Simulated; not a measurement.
# Cu2O (Cuprite): which magnetic order is lowest

A self-consistent run ends on one state, which hangs on the start. Several orders of Cu2O (Cuprite) are therefore started and their energies compared.

Method: PBE with U = 6 eV on Cu d; plane-wave spin-polarised DFT, collinear, default PAW files, self-consistent single point.

The database entry behind the starting cell differs from later determinations by our own check (0.1 to 0.3 % short, probably kX units), so it need not match the best structure at ambient conditions.

**1. The starting structure**

It takes space group Pn-3m (No. 224, cubic). Conventional cell: a = 4.260 Å, b = 4.260 Å, c = 4.260 Å, α = 90.00°, β = 90.00°, γ = 90.00°. Nearest to Cu lie 2 O at 1.84 Å. O has 4 Cu at 1.84 Å nearest. Farther neighbours and most contacts between anions are not listed.

**2. Run 1 (ferro ++++)**

The first start has every moment pointing the same way.

The input, input.yaml:

```yaml
crystal:
  lattice:
    - [4.26, 0.0, 0.0]
    - [0.0, 4.26, 0.0]
    - [0.0, 0.0, 4.26]
  atoms:
    - { symbol: Cu, position: [0.25, 0.25, 0.25], spin: 1.0 }
    - { symbol: Cu, position: [0.25, 0.75, 0.75], spin: 1.0 }
    - { symbol: Cu, position: [0.75, 0.75, 0.25], spin: 1.0 }
    - { symbol: Cu, position: [0.75, 0.25, 0.75], spin: 1.0 }
    - { symbol: O, position: [0.0, 0.0, 0.0] }
    - { symbol: O, position: [0.5, 0.5, 0.5] }
magnetization:
  spin_polarized: true
kpoints:
  mp_grid: { grid: [6, 6, 6] }
hamiltonian:
  xc: pbe
  hubbard: { sites: [{ species: Cu, l: d, u_eff: 6.0 }] }
scf:
  occupations: { method: fermi_dirac, width: 0.02 }
checkpoint:
  write: ground.run
  compress: false
  write_wavefunctions: false
  write_every: 100000
output:
  write_density: true
  write_potential: true
  elf: true
  volumetric_format: npy
```

Run with:

```bash
> dft run input.yaml --threads 4 --pin off --max-ram 8192MiB --backend cpu --events-out ev --progress --plain --runs-dir out
```

Numbers of over 12 decimals in the logs are rounded to 6 here.

Output:

```text
Cu: projections on atomic orbitals take those of the free atom [Ne] 3s2 3p6 3d10 4s1, of charge +0.00 (hamiltonian.pseudopotentials.projection_atoms); the dataset's partial waves leave at most 2.0e-6 of an orbital's norm unspanned inside its sphere
O: projections on atomic orbitals take those of the free atom [He] 2s2 2p4, of charge +0.00 (hamiltonian.pseudopotentials.projection_atoms); the dataset's partial waves leave at most 1.9e-8 of an orbital's norm unspanned inside its sphere
Engine: dft, aarch64-unknown-linux-gnu
Pseudopotentials: kind: paw
Pseudopotential: Cu, paw, valence charge 19, recommended cutoff 420 eV (normal), Cu.paw
Pseudopotential: O, paw, valence charge 6, recommended cutoff 420 eV (normal), O.paw
Functional definition: PBE
  parameter kappa = 0.804
  parameter beta = 0.066725
  exchange = pbe_x(kappa = kappa, mu = beta*pi^2/3)
  correlation = pbe_c(beta = beta)
Crystal: 6 atoms, lattice volume = 77.309 Å³
Basis set: ecut = 420 eV, 1503 PW (Γ)
Bands: 56, of which v1, the nominal top of the filled ones, is band 44 counted from 1 (43 counted from 0)
Symmetry: 48 space group operations
Space group: Pn-3m (ITA 224), of the structure as read, at distance tolerance 4.3e-5 Å
Magnetic group: BNS 224.110 (UNI 1612), of the structure as read, at distance tolerance 4.3e-5 Å
k-points: 20 of 216
Non-local potential: Cu, projectors of the file, l = 0: 3, l = 1: 2, l = 2: 3, l = 3: 1
Non-local potential: O, projectors of the file, l = 0: 2, l = 1: 2, l = 2: 1
PAW form: soft (Blöchl's): semilocal exchange-correlation on the pseudo side does not see the compensation charge
PAW one-centre angular grid: Cu, 590 points (default); XC on 64 Gauss nodes
PAW one-centre angular grid: O, 110 points (default); XC on 64 Gauss nodes
Initial density: superposition of atomic densities (chi_scale 0.1, normalization cell, long waves kept (reshape's long-wave potential 0.00 eV rms))
Starting moments: Σ|m| = 4 μB on 4 of 6 sites
Initial wavefunctions: pseudopotential atomic-orbital guess
Functional: x = pbe(κ = 0.804, μ = 0.219515), c = pbe(β = 0.066725)
iter 1 solved again at ethr=1.95e-3 eV; its pass at ethr=3.10e-3 eV (dr2=1.71e0 eV) is discarded
SCF iter   1: F=—  HF=-27628.617687 eV  |F-HF|=—  |Δ(HF+E_count)|=         —  Δρ=1.11e-1 (↑1.02e-1 ↓1.11e-1)  dr2=1.73e0  dr2_m=7.41e0  M=0.009 μB ∫|m|=0.619 μB  β_m=0.30  ethr=1.95e-3  ⟨swp⟩=1.1  Hψ=10241  notcnv=0
preconditioner: auto → Resta (q_TF=auto, 2.788 Å⁻¹)  ε∞=6.7  [insulator: Δε(μ)=0.381 eV  Ē_g=13.220 eV  σ=0.020 eV  W_gap=0.71  n_scr=26 (ndim 8)  ℏωp=31.6 eV  f_vac=0.004  D(μ)=0.17/eV (n_scr^D=0)  ε∞_Penn≈6.7]
spin=Collinear: Resta preconditioning applied to the charge; magnetization (m = ρ↑ − ρ↓) channel mixes plain (no charge-response kernel on spin).
SCF iter   2: F=—  HF=-27629.029792 eV  |F-HF|=—  |Δ(HF+E_count)|=   4.12e-1  Δρ=8.01e-2 (↑8.01e-2 ↓7.01e-2)  dr2=2.76e-1  dr2_m=3.85e0  M=0.000 μB ∫|m|=0.516 μB  β_m=0.30  ethr=1.95e-3  ⟨swp⟩=2.1  Hψ=3227  notcnv=0  defer=4
SCF iter   3: F=—  HF=-27629.435058 eV  |F-HF|=—  |Δ(HF+E_count)|=   4.05e-1  Δρ=5.74e-2 (↑5.74e-2 ↓5.07e-2)  dr2=6.19e-2  dr2_m=2.03e0  M=0.000 μB ∫|m|=0.414 μB  β_m=0.30  ethr=3.13e-4  ⟨swp⟩=2.6  Hψ=3640  notcnv=0  defer=199
SCF iter   4: F=—  HF=-27629.669948 eV  |F-HF|=—  |Δ(HF+E_count)|=   2.35e-1  Δρ=4.17e-2 (↑4.17e-2 ↓3.65e-2)  dr2=2.24e-2  dr2_m=1.08e0  M=0.000 μB ∫|m|=0.332 μB  β_m=0.30  ethr=7.03e-5  ⟨swp⟩=2.0  Hψ=3125  notcnv=0  defer=208
SCF iter   5: F=—  HF=-27629.771324 eV  |F-HF|=—  |Δ(HF+E_count)|=   1.01e-1  Δρ=2.95e-2 (↑2.95e-2 ↓2.76e-2)  dr2=3.88e-3  dr2_m=5.76e-1  M=0.000 μB ∫|m|=0.265 μB  β_m=0.30  ethr=2.54e-5  ⟨swp⟩=2.0  Hψ=3434  notcnv=0  defer=208
SCF iter   6: F=—  HF=-27629.820163 eV  |F-HF|=—  |Δ(HF+E_count)|=   4.88e-2  Δρ=2.10e-2 (↑2.10e-2 ↓2.10e-2)  dr2=2.61e-4  dr2_m=3.12e-1  M=0.000 μB ∫|m|=0.210 μB  β_m=0.30  ethr=4.41e-6  ⟨swp⟩=2.0  Hψ=3353  notcnv=0  defer=208
SCF iter   7: F=—  HF=-27629.847061 eV  |F-HF|=—  |Δ(HF+E_count)|=   2.69e-2  Δρ=1.63e-2 (↑1.47e-2 ↓1.63e-2)  dr2=1.26e-3  dr2_m=1.70e-1  M=0.000 μB ∫|m|=0.167 μB  β_m=0.30  ethr=2.97e-7  ⟨swp⟩=2.0  Hψ=4145  notcnv=0  defer=204
Mixer restart at iter 7: flushing history
spin-set hold released at iteration 7 (site moments contracting): the magnetisation degrees of freedom join the quasi-Newton model from the next iteration; the mixer history was flushed
SCF iter   8: F=—  HF=-27629.860932 eV  |F-HF|=—  |Δ(HF+E_count)|=   1.39e-2  Δρ=1.20e-2 (↑1.10e-2 ↓1.20e-2)  dr2=4.78e-4  dr2_m=9.33e-2  M=0.000 μB ∫|m|=0.134 μB  β_m=0.65  ethr=2.97e-7  ⟨swp⟩=2.3  Hψ=3863  notcnv=0  defer=204
SCF iter   9: F=—  HF=-27629.878243 eV  |F-HF|=—  |Δ(HF+E_count)|=   1.73e-2  Δρ=6.58e-4 (↑2.86e-4 ↓6.58e-4)  dr2=1.38e-4  dr2_m=1.27e-4  M=0.000 μB ∫|m|=0.024 μB  β_m=0.72  ethr=2.97e-7  ⟨swp⟩=2.4  Hψ=4375  notcnv=0  defer=204
SCF iter  10: F=—  HF=-27629.878584 eV  |F-HF|=—  |Δ(HF+E_count)|=   3.42e-4  Δρ=8.28e-4 (↑8.28e-4 ↓4.60e-4)  dr2=6.78e-4  dr2_m=3.24e-5  M=0.000 μB ∫|m|=0.012 μB  β_m=0.59  ethr=1.56e-7  ⟨swp⟩=2.0  Hψ=4110  notcnv=0  defer=204
SCF iter  11: F=—  HF=-27629.878426 eV  |F-HF|=—  |Δ(HF+E_count)|=   1.58e-4  Δρ=1.58e-4 (↑1.58e-4 ↓1.39e-4)  dr2=1.25e-6  dr2_m=1.54e-5  M=0.000 μB ∫|m|=0.010 μB  β_m=0.80  ethr=1.56e-7  ⟨swp⟩=2.0  Hψ=3860  notcnv=0  defer=204
SCF iter  12: F=—  HF=-27629.878479 eV  |F-HF|=—  |Δ(HF+E_count)|=   5.30e-5  Δρ=3.01e-5 (↑2.54e-5 ↓3.01e-5)  dr2=5.49e-7  dr2_m=3.16e-7  M=0.000 μB ∫|m|=0.001 μB  β_m=0.90  ethr=1.42e-9  ⟨swp⟩=2.5  Hψ=3867  notcnv=0  defer=204
SCF iter  13: F=—  HF=-27629.878481 eV  |F-HF|=—  |Δ(HF+E_count)|=   1.22e-6  Δρ=3.30e-5 (↑1.29e-5 ↓3.30e-5)  dr2=8.77e-7  dr2_m=8.25e-8  M=0.000 μB ∫|m|=0.001 μB  β_m=0.95  ethr=6.24e-10  ⟨swp⟩=2.0  Hψ=3156  notcnv=0  defer=204
SCF iter  14: F=—  HF=-27629.878481 eV  |F-HF|=—  |Δ(HF+E_count)|=   3.99e-8  Δρ=1.17e-5 (↑9.73e-6 ↓1.17e-5)  dr2=2.08e-7  dr2_m=1.93e-8  M=0.000 μB ∫|m|=0.000 μB  β_m=0.87  ethr=6.24e-10  ⟨swp⟩=2.0  Hψ=3156  notcnv=0  defer=204
iter 15 did not close the SCF: its close was put off for a magnetic moment that had not settled (scf_convergence_deferred on its scf_iter line)
SCF iter  15: F=-27629.878481 eV  HF=-27629.878481 eV  |F-HF|=1.60e-9  |Δ(HF+E_count)|=   2.67e-8  Δρ=1.71e-6 (↑1.71e-6 ↓1.34e-6)  dr2=2.28e-9  dr2_m=4.53e-10  M=0.000 μB ∫|m|=0.000 μB  β_m=0.93  ethr=1.14e-10  ⟨swp⟩=7.4  Hψ=7025  notcnv=0
SCF iter  16: F=-27629.878481 eV  HF=-27629.878481 eV  |F-HF|=2.55e-11  |Δ(HF+E_count)|=   2.16e-9  Δρ=2.59e-7 (↑1.44e-7 ↓2.59e-7)  dr2=4.91e-11  dr2_m=1.66e-11  M=0.000 μB ∫|m|=0.000 μB  ethr=2.59e-12  ⟨swp⟩=1.1  Hψ=5757  notcnv=0
SCF 1 converged in 16 iterations: F = -27629.878481 eV  dr2 = 4.91e-11
  greatest PAW one-centre occupation: 1.000 electrons in one spin orbital (limit 2), on the Cu atom at site 3 (counted from 0), in its partial waves of l = 0
WARN: the starting moments were not kept: the SCF closed with an absolute magnetisation of 4.1e-6 μB, where they sum to 4 μB in size (4 sites). That is at most 0.1 of that sum. Measured as dr2_m measures the in/out step, that magnetisation stands 3.7e-12 eV from none, at or under the dr2_threshold of 1.0e-7 eV: it is no larger than a step whose dr2_m would equal this threshold. The system may hold no moment; this SCF [...]
SCF converged after 16 iterations
Magnetization: 0.0000 μB (44.0000 up, 44.0000 down)
Absolute magnetization: 0.0000 μB (∫|ρ↑−ρ↓|, with the PAW one-centre terms)
Spin contamination: 0.0000 ħ² per cell (⟨S²⟩ above its minimum at these occupations)
Per-site moments (μB) at R_I (Å): [(8.772932255255069e-8, 0.760912), (8.772932267238281e-8, 0.760912), (8.7729322583795e-8, 0.760912), (8.772932264489896e-8, 0.760912), (8.031118829101402e-7, 0.760912), (8.031118830167458e-7, 0.760912)]
Free energy (F): -27629.878481 eV
Harris-Foulkes:  -27629.878481 eV  (|F-HF|=2.55e-11)
Internal energy: -27629.878481 eV  (E = F + TS)
E sigma→0 (E₀):  -27629.878481 eV
Fermi energy:    10.393426 eV
--- Per-component energies (eV) ---
  E_band       = -1897.215649
  E_kinetic    = 1550.732745
  E_local      = -19813.714673  (includes V_loc(G=0)·N_el)
  E_nonlocal   = 1702.691648
  E_hartree    = 8679.843383
  E_xc         = -497.460515
  E_vxc        = -639.421637  (∫ρ·V_xc dr)
  E_hubbard    = 2.580340  (on-site DFT+U / exact-exchange correction)
  E_vhub       = -111.997477  (the Hubbard potential's part of the band-sum identity)
  E_paw        = -7004.298319  (= ΣΔE_a)
  E_vpaw       = -1945.199460  (= ΣTr[D̂ρ^β])
  E_aug_tail   = 0.006060  (compensation charges beyond the density's cutoff)
  E_ewald      = -12250.259150
  E_smearing   = -0.000000  (= −TS)
  E_closure    = -0.000000  (closes the sum)
  Σ components = -27629.878481   (vs F -27629.878481, Δ=0.00e0)
--- Band table (eV; the first three rows and the last of 40) ---
  k-point 0 ↑: bands = [... 40 lower, 7.0059, 9.9264, 9.9264, 9.9264, 10.8363, 12.2395, 12.2395, 18.9543, ... 8 higher]
  k-point 1 ↑: bands = [... 40 lower, 7.3577, 9.1366, 9.8542, 9.8542, 11.1591, 12.6692, 12.9885, 18.4843, ... 8 higher]
  k-point 2 ↑: bands = [... 40 lower, 8.0244, 8.0244, 9.6609, 9.6609, 11.9689, 13.5046, 13.7692, 17.0764, ... 8 higher]
  k-point 19 ↓: bands = [... 40 lower, 8.6136, 9.1845, 9.1845, 9.1845, 13.4416, 13.4416, 13.4416, 15.8068, ... 8 higher]
Occupation matrices written to <dir>
```

It took 4.4 s on 4 threads of Arm Neoverse V2, shared host; peak memory 0.49 GiB.

The site moment vanishes on all atoms.

The run ends non-magnetic by the rule used here (no moment over 0.15 μB; the largest is 0.000).

Valence density in the ac plane at fractional y = 0.250, with atoms of Cu within 0.2 Å of it. It is the smooth field of the valence electrons, not physical close to the nuclei.

Values in e/Å³, 14 rows by 14 columns, each cell a mean:
```
 0  0  0  0  0  0  0  0  0  1  1  1  1  0
 0  0  0  0  0  0  0  0  1  3  8  6  2  1
 0  0  0  0  0  0  0  0  2 13 35 28  6  1
 0  0  0  0  0  0  0  0  2 15 44 35  8  1
 0  0  0  0  0  0  0  0  1  6 15 13  3  1
 0  0  0  0  0  0  0  0  0  1  2  2  1  0
 0  0  0  0  0  0  0  0  0  0  0  0  0  0
 0  0  1  1  1  1  0  0  0  0  0  0  0  0
 0  1  3  8  6  2  1  0  0  0  0  0  0  0
 0  2 13 35 28  6  1  0  0  0  0  0  0  0
 0  2 15 44 35  8  1  0  0  0  0  0  0  0
 0  1  6 15 13  3  1  0  0  0  0  0  0  0
 0  0  1  2  2  1  0  0  0  0  0  0  0  0
 0  0  0  0  0  0  0  0  0  0  0  0  0  0
```
Columns run along a (4.3 Å), rows up along c (4.3 Å). Atoms in or near the plane, at fractional coordinates: Cu at (0.25, 0.25), Cu at (0.75, 0.75).

ELF in the ac plane at fractional y = 0.250, with atoms of Cu within 0.2 Å of it. It is the smooth field of the valence electrons, not physical close to the nuclei.

Values, 14 rows by 14 columns, each cell a mean:
```
0.28 0.24 0.14 0.11 0.11 0.11 0.10 0.13 0.17 0.19 0.19 0.16 0.14 0.19
0.17 0.16 0.10 0.07 0.06 0.07 0.11 0.16 0.19 0.25 0.34 0.30 0.18 0.14
0.12 0.10 0.06 0.04 0.04 0.06 0.11 0.16 0.22 0.43 0.73 0.66 0.30 0.16
0.13 0.09 0.05 0.03 0.04 0.07 0.11 0.14 0.21 0.48 0.81 0.73 0.34 0.19
0.14 0.09 0.05 0.05 0.06 0.10 0.14 0.13 0.16 0.29 0.48 0.43 0.25 0.19
0.12 0.10 0.09 0.09 0.10 0.16 0.24 0.22 0.15 0.16 0.21 0.22 0.19 0.17
0.11 0.12 0.14 0.13 0.12 0.17 0.28 0.31 0.22 0.13 0.14 0.16 0.16 0.13
0.13 0.17 0.19 0.19 0.16 0.14 0.19 0.28 0.24 0.14 0.11 0.11 0.11 0.10
0.16 0.19 0.25 0.34 0.30 0.18 0.14 0.17 0.16 0.10 0.07 0.06 0.07 0.11
0.16 0.22 0.43 0.73 0.66 0.30 0.16 0.12 0.10 0.06 0.04 0.04 0.06 0.11
0.14 0.21 0.48 0.81 0.73 0.34 0.19 0.13 0.09 0.05 0.03 0.04 0.07 0.11
0.13 0.16 0.29 0.48 0.43 0.25 0.19 0.14 0.09 0.05 0.05 0.06 0.10 0.14
0.22 0.15 0.16 0.21 0.22 0.19 0.17 0.12 0.10 0.09 0.09 0.10 0.16 0.24
0.31 0.22 0.13 0.14 0.16 0.16 0.13 0.11 0.12 0.14 0.13 0.12 0.17 0.28
```
Columns run along a (4.3 Å), rows up along c (4.3 Å). Atoms in or near the plane, at fractional coordinates: Cu at (0.25, 0.25), Cu at (0.75, 0.75).

**3. Run 2 (antiferro q=(1/2,1/2,1/2) +−+−+−+−)**

Wavevectors q are in fractions of the reciprocal vectors of the first cell as typed.

Opposed moments come next; the k mesh has the same density, so that energies compare.

This order needs a doubled cell of 12 atoms.

input.yaml, the sections that differ from step 2:

```yaml
crystal:
  lattice:
    - [8.52, 0.0, 0.0]
    - [4.26, 4.26, 0.0]
    - [4.26, 0.0, 4.26]
  atoms:
    - { symbol: Cu, position: [0.875, 0.25, 0.25], spin: 1.0 }
    - { symbol: Cu, position: [0.375, 0.25, 0.25], spin: -1.0 }
    - { symbol: Cu, position: [0.375, 0.75, 0.75], spin: 1.0 }
    - { symbol: Cu, position: [0.875, 0.75, 0.75], spin: -1.0 }
    - { symbol: Cu, position: [0.875, 0.75, 0.25], spin: 1.0 }
    - { symbol: Cu, position: [0.375, 0.75, 0.25], spin: -1.0 }
    - { symbol: Cu, position: [0.875, 0.25, 0.75], spin: 1.0 }
    - { symbol: Cu, position: [0.375, 0.25, 0.75], spin: -1.0 }
    - { symbol: O, position: [0.0, 0.0, 0.0] }
    - { symbol: O, position: [0.5, 0.0, 0.0] }
    - { symbol: O, position: [0.75, 0.5, 0.5] }
    - { symbol: O, position: [0.25, 0.5, 0.5] }
kpoints:
  mp_grid: { grid: [3, 6, 6] }
# magnetization, hamiltonian, scf, checkpoint: as in step 2
# output: removed
```

Output:

```text
[...]
Crystal: 12 atoms, lattice volume = 154.618 Å³
Basis set: ecut = 420 eV, 2975 PW (Γ)
Bands: 111, of which v1, the nominal top of the filled ones, is band 88 counted from 1 (87 counted from 0)
[... 1 set-up line as in the run before ...]
[...]
k-points: 10 of 108
[...]
Starting moments: Σ|m| = 8 μB on 8 of 12 sites
Starting magnetic order: antiferromagnet; a translation exchanges its spin sublattices: spin-degenerate at every k-point
[...]
SCF iter  16: F=-55259.756972 eV  HF=-55259.756972 eV  |F-HF|=5.24e-10  |Δ(HF+E_count)|=   2.10e-8  Δρ=4.65e-7 (↑4.65e-7 ↓4.65e-7)  dr2=3.35e-10  dr2_m=1.23e-10  M=0.000 μB ∫|m|=0.000 μB  ethr=4.67e-12  ⟨swp⟩=1.0  Hψ=2919  notcnv=0
SCF 1 converged in 16 iterations: F = -55259.756972 eV  dr2 = 3.35e-10
[...]
SCF converged after 16 iterations
Magnetization: 0.0000 μB (88.0000 up, 88.0000 down)
Absolute magnetization: 0.0000 μB (∫|ρ↑−ρ↓|, with the PAW one-centre terms)
[...]
Per-site moments (μB) at R_I (Å): [(-1.4295682242885002e-6, 0.760912), (1.4295682242885002e-6, 0.760912), (-1.4295682242761605e-6, 0.760912), (1.4295682242761607e-6, 0.760912), (-1.4295682244654181e-6, 0.760912), (1.4295682244654181e-6, 0.760912), (-1.4295682243335838e-6, 0.760912), (1.4295682243335838e-6, 0.760912), (6.859005476985581e-7, 0.760912), (-6.85900547698558e-7, 0.760912), (6.85900547739423e-7, 0.760912), (-6.859005477394229e-7, 0.760912)]
Free energy (F): -55259.756972 eV
[...]
Internal energy: -55259.756972 eV  (E = F + TS)
E sigma→0 (E₀):  -55259.756972 eV
Fermi energy:    10.393430 eV
[...]
Occupation matrices written to <dir>
```

Elapsed: 4.8 s, on 4 threads; peak memory 0.86 GiB.

The site moment vanishes on all atoms.

The run ends non-magnetic by the rule used here (no moment over 0.15 μB; the largest is 0.000).

**4. Results**

```yaml
lowest_state_found: non-magnetic
starts_that_kept_a_moment: 0 of 2
```

**Reading.** None of the 2 starts keeps a moment, so these runs find no magnetism at this level; orders in larger cells may still exist. The runs' energies spread over under 0.001 meV an atom.

To bear in mind: Only 1 distinct end states were reached, which is no proof of the ground state: further patterns and wavevectors are not in the ranking. The cell is a database entry; whether it is the phase that this substance takes at low temperature was not checked, so the results belong to this structure alone.

[Logs and program files are shortened in this print: banners, set-up blocks, solver, clock and traceback lines can be left out without a mark of their own.]

[Logs are printed without paths, hosts, clocks, repeated set-up lines and the standing remarks that a program may print on its own settings, such as how far it seeks lower states.]

[Hosts, paths, dates, database ids (printed as entryN), source tags and the programs' standing remarks are cut or masked in the printed files.]

[Where a cell is said to come from a database of computed structures, the database is the Materials Project.]
